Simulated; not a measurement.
# Direct or indirect: AgBr (Fm-3m)

```cif
data_structure
_symmetry_space_group_name_H-M 'Fm-3m'
_symmetry_Int_Tables_number 225
_cell_length_a 5.7403
_cell_length_b 5.7403
_cell_length_c 5.7403
_cell_angle_alpha 90.000
_cell_angle_beta 90.000
_cell_angle_gamma 90.000
_cell_volume 189.15
loop_
_atom_site_label
_atom_site_type_symbol
_atom_site_symmetry_multiplicity
_atom_site_Wyckoff_symbol
_atom_site_fract_x
_atom_site_fract_y
_atom_site_fract_z
_atom_site_occupancy
Ag1 Ag 4 a 0.00000 0.00000 0.00000 1
Br1 Br 4 b 0.50000 0.00000 0.00000 1
```

Method: PBE, independent particles, without spin-orbit coupling, line width 0.1 eV (Gaussian). The band structure gives a fundamental gap of 0.67 eV. The spectrum of vertical transitions near the edge:

```csv
E (eV),"Im ε, E ∥ xyz"
0.18,0.00
0.36,0.00
0.54,0.00
0.72,0.00
0.90,0.00
1.08,0.00
1.26,0.00
1.44,0.00
1.62,0.00
1.80,0.00
1.98,0.00
2.16,0.00
2.34,0.00
2.52,0.15
2.70,1.29
2.88,2.01
3.06,2.43
3.24,2.76
3.42,3.06
3.60,3.42
3.78,5.15
```

Q: Is the gap direct or indirect, and about where do vertical transitions set in?

A: Indirect, by the band path, whose least direct gap is 2.61 eV. The curves fit this: they stay near zero above 0.67 eV and rise only from about 2.6 eV, though a forbidden direct transition would look alike. Lines are broadened by 0.1 eV, which spreads the edge, and phonons, which would give weak absorption from the fundamental gap up, are left out.

What the underlying runs cost (PBE, AgBr, 2 atoms, k-mesh 7×7×7, cutoff 420 eV), all on 2 threads of Arm Neoverse V2, shared host:

| run | dense mesh | wall time |
| --- | --- | --- |
| SCF and bands | – | 1.4 s |
| SCF and optical response | 9×9×9 | 19 s |

[Logs are printed without paths, hosts, clocks, repeated set-up lines and the standing remarks that a program may print on its own settings, such as how far it seeks lower states.]
